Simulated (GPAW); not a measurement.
**Optical spectrum of KF (Carobbiite), level by level**

Settings are changed, step by step, from a base run on KF (Carobbiite).

Calculated with GPAW 26.7.0; DFT, PBE, plane-wave PAW (GPAW data sets), scalar-relativistic, RPA, optical limit.

Report form: the programs' logs are mostly left out.

## Step 1: Starting point

It takes space group Fm-3m (No. 225, cubic). The conventional cell has a = 5.344 Å, b = 5.344 Å, c = 5.344 Å, α = 90.00°, β = 90.00°, γ = 90.00°. Nearest to K lie 6 F at 2.67 Å. Nearest to F lie 6 K at 2.67 Å. Farther neighbours and most contacts between anions are not listed.

## Step 2: Ground state

First the ground state: is it a metal or has it a gap?

This step: DFT, PBE, plane-wave PAW (GPAW data sets), scalar-relativistic, ground state (GPAW 26.7.0).

gs.py reads:

```python
from ase import Atoms
from ase.dft.bandgap import bandgap
from gpaw import GPAW, PW, FermiDirac

atoms = Atoms(['K', 'F'],
              cell=[[0.000000000000, 2.671850000000, 2.671850000000],
                    [2.671850000000, 0.000000000000, 2.671850000000],
                    [2.671850000000, 2.671850000000, 0.000000000000]],
              scaled_positions=[[0.000000000000, 0.000000000000, 0.000000000000],
                                [0.500000000000, 0.500000000000, 0.500000000000]],
              pbc=[True, True, True])
atoms.calc = GPAW(mode=PW(500), xc='PBE', kpts={'size': (7, 7, 7), 'gamma': True},
                  occupations=FermiDirac(0.05), maxiter=150, txt='gs.txt')
print('energy (eV)', atoms.get_potential_energy())
print('Fermi level (eV)', atoms.calc.get_fermi_level())
print('valence electrons', atoms.calc.get_number_of_electrons())
print('gap (eV)', bandgap(atoms.calc, output=None)[0])
print('direct gap (eV)', bandgap(atoms.calc, direct=True, output=None)[0])
atoms.calc.write('gs.gpw')
```

Command:

```sh
OMP_NUM_THREADS=1 python gs.py
```

Elapsed: 3.7 s, on 1 thread of Arm Neoverse V2, shared host; peak memory 0.13 GiB.

Numbers from this step:

* energy: -8.313 eV
* Fermi energy: 1.446 eV
* gap on the k-mesh: 6.176 eV
* direct gap on the mesh: 6.176 eV
* electrons: 16

There is a gap, 6.18 eV on this mesh (points off the mesh can give less), so no carriers' term is needed.

## Step 3: Bands for the response

The response needs many more empty bands than the density does.

This step: DFT, PBE, plane-wave PAW (GPAW data sets), scalar-relativistic, bands at fixed density (GPAW 26.7.0).

nscf.py reads:

```python
from ase.dft.bandgap import bandgap
from gpaw import GPAW, FermiDirac

calc = GPAW('gs.gpw').fixed_density(kpts={'size': (11, 11, 11), 'gamma': True}, nbands=35, convergence={'bands': 29},
                                    occupations=FermiDirac(0.001), txt='nscf.txt')
print('gap (eV)', bandgap(calc, output=None)[0])
print('direct gap (eV)', bandgap(calc, direct=True, output=None)[0])
print('top band over the Fermi level (eV)', min(calc.get_eigenvalues(kpt=k)[28] for k in range(len(calc.get_ibz_k_points()))) - calc.get_fermi_level())
calc.write('full.gpw', mode='all')
```

Command:

```sh
OMP_NUM_THREADS=1 python nscf.py
```

Elapsed: 24 s, on 1 thread; peak memory 0.17 GiB.

## Step 4: Dielectric function, RPA

Local fields let the induced charge screen the field inside the cell, which as a rule lowers ε, most along directions where the density is uneven.

This step: DFT, PBE, plane-wave PAW (GPAW data sets), scalar-relativistic, RPA, optical limit (GPAW 26.7.0).

df.py reads:

```python
from gpaw.response.df import DielectricFunction

df = DielectricFunction('full.gpw', frequencies={'type': 'nonlinear', 'domega0': 0.03, 'omega2': 8},
                        ecut=60,
                        eta=0.1,
                        nbands=29,
                        txt='df.txt')
for direction in ['x']:
    df.get_dielectric_function(xc='RPA', direction=direction, filename=f'df_{direction}.csv')
```

Command:

```sh
OMP_NUM_THREADS=1 python df.py
```

Elapsed: 5.5 s, on 1 thread; peak memory 0.26 GiB.

This step gave:

```
electronic dielectric constant ε∞, mean over x, y and z (by symmetry where fewer were run) : 1.889
main peak of Im epsilon, first axis                                                        : 10.47 eV
```

The Im ε, E ∥ x has structure finer than the step of the table below, so its rows give means over 0.5 eV, whole bins alone (the curve runs from 0 to 21.9 eV). Peaks (eV: height): 7.91: 0.666, 10.45: 1.75, 11.79: 1.34, 13.43: 1.22, 15.05: 0.821, 15.83: 0.858, 18.85: 1.30.

Values under the direct gap are tails of Lorentzian lines. Im ε, E ∥ x against photon energy; means over each step:

photon energy (eV), Im ε, E ∥ x and a bar:
```
      0.5       0.00 
      1.0       0.00 
      1.5       0.00 
      2.0       0.00 
      2.5       0.00 
      3.0       0.00 
      3.5       0.01 
      4.0       0.01 
      4.5       0.01 
      5.0       0.01 
      5.5       0.02 
      6.0       0.05 #
      6.5       0.24 #####
      7.0       0.40 ########
      7.5       0.43 #########
      8.0       0.51 ###########
      8.5       0.76 ################
      9.0       0.96 ####################
      9.5       1.16 ########################
     10.0       1.39 #############################
     10.5       1.43 ##############################
     11.0       0.66 ##############
     11.5       1.01 #####################
     12.0       1.12 #######################
     12.5       0.80 #################
     13.0       0.89 ###################
     13.5       1.05 ######################
     14.0       0.67 ##############
     14.5       0.31 ######
     15.0       0.65 ##############
     15.5       0.62 #############
     16.0       0.75 ################
     16.5       0.45 ##########
     17.0       0.51 ###########
     17.5       0.41 #########
     18.0       0.61 #############
     18.5       0.99 #####################
     19.0       1.17 ########################
     19.5       0.91 ###################
     20.0       0.66 ##############
     20.5       0.36 ########
     21.0       0.38 ########
     21.5       0.60 #############
```

## Step 5: ALDA kernel

The adiabatic LDA kernel adds short-range exchange and correlation to the response; in crystals it binds no excitons.

This step: DFT, PBE, plane-wave PAW (GPAW data sets), scalar-relativistic, linear-response TDDFT with the ALDA kernel, optical limit (GPAW 26.7.0).

df.py: that of step 4 with these lines changed.

```diff
@@ -8,2 +8,2 @@
 for direction in ['x']:
-    df.get_dielectric_function(xc='RPA', direction=direction, filename=f'df_{direction}.csv')
+    df.get_dielectric_function(xc='ALDA', direction=direction, filename=f'df_{direction}.csv')
```

Command:

```sh
OMP_NUM_THREADS=1 python df.py
```

The job ended after 6.5 s (1 thread; peak memory 0.48 GiB).

Read-outs, printed or worked out from the files:

- electronic dielectric constant ε∞, mean over x, y and z (by symmetry where fewer were run): 1.979
- main peak of Im epsilon, first axis: 9.981 eV
- centre of weight of the strongest loss peak in the window: 13.72 eV

The Im ε has structure finer than the step of the table below, so its rows give means over 1 eV, whole bins alone (the curve runs from 0 to 21.9 eV). Peaks (eV: height): base run 7.9: 0.666, 10.4: 1.75, 11.8: 1.34, 13.4: 1.22, 15.1: 0.821, 15.8: 0.858, 18.9: 1.30; ALDA kernel 8.5: 1.10, 10.0: 1.72, 10.4: 1.70, 11.8: 1.25, 13.3: 1.34, 15.8: 0.885, 18.9: 1.56.

The runs together. The Im ε by photon energy; means over each step:

```tsv
photon energy (eV)	base run	ALDA kernel
1	0.00112	0.00128
2	0.00240	0.00275
3	0.00409	0.00470
4	0.00677	0.00784
5	0.0126	0.0148
6	0.0884	0.107
7	0.352	0.433
8	0.564	0.708
9	0.957	1.16
10	1.39	1.52
11	0.870	0.849
12	1.05	0.969
13	0.933	1.07
14	0.653	0.664
15	0.532	0.565
16	0.681	0.705
17	0.448	0.483
18	0.636	0.755
19	1.09	1.28
20	0.655	0.703
21	0.411	0.578
```

ε∞ goes from 1.89 to 1.98 and the main peak goes from 10.5 to 9.98 eV, at about the same cost with the bands' step included (this step alone took 6.5 s, against 5.5 s).

## Step 6: Outcome

```
electronic dielectric constant ε∞, mean over x, y and z (by symmetry where fewer were run) (RPA) : 1.89
main peak of Im epsilon, first axis                                                              : 10.5 eV
```

In words: ε∞ moves in “ALDA kernel” (+5 %). On the mesh the gap is 6.18 eV and the least direct gap 6.18 eV. In the base spectrum excitons and phonon-assisted transitions are missing; PBE gaps are as a rule too small, which pulls the onset down and ε∞ up. The sum runs over mesh points, so small or evenly spaced maxima can still be ripples of the mesh. In this version of GPAW the matrix elements of the optical limit are incomplete, which can lower ε − 1 by up to a tenth where first-row anions or d states rule, and shift it by more in d metals.

[Machine, clock and banner lines and Python warnings are left out of the logs.]

[Logs are printed without paths, hosts, clocks, repeated set-up lines and the standing remarks that a program may print on its own settings, such as how far it seeks lower states.]

[Hosts, paths, dates, database ids (printed as entryN), source tags and the programs' standing remarks are cut or masked in the printed files.]
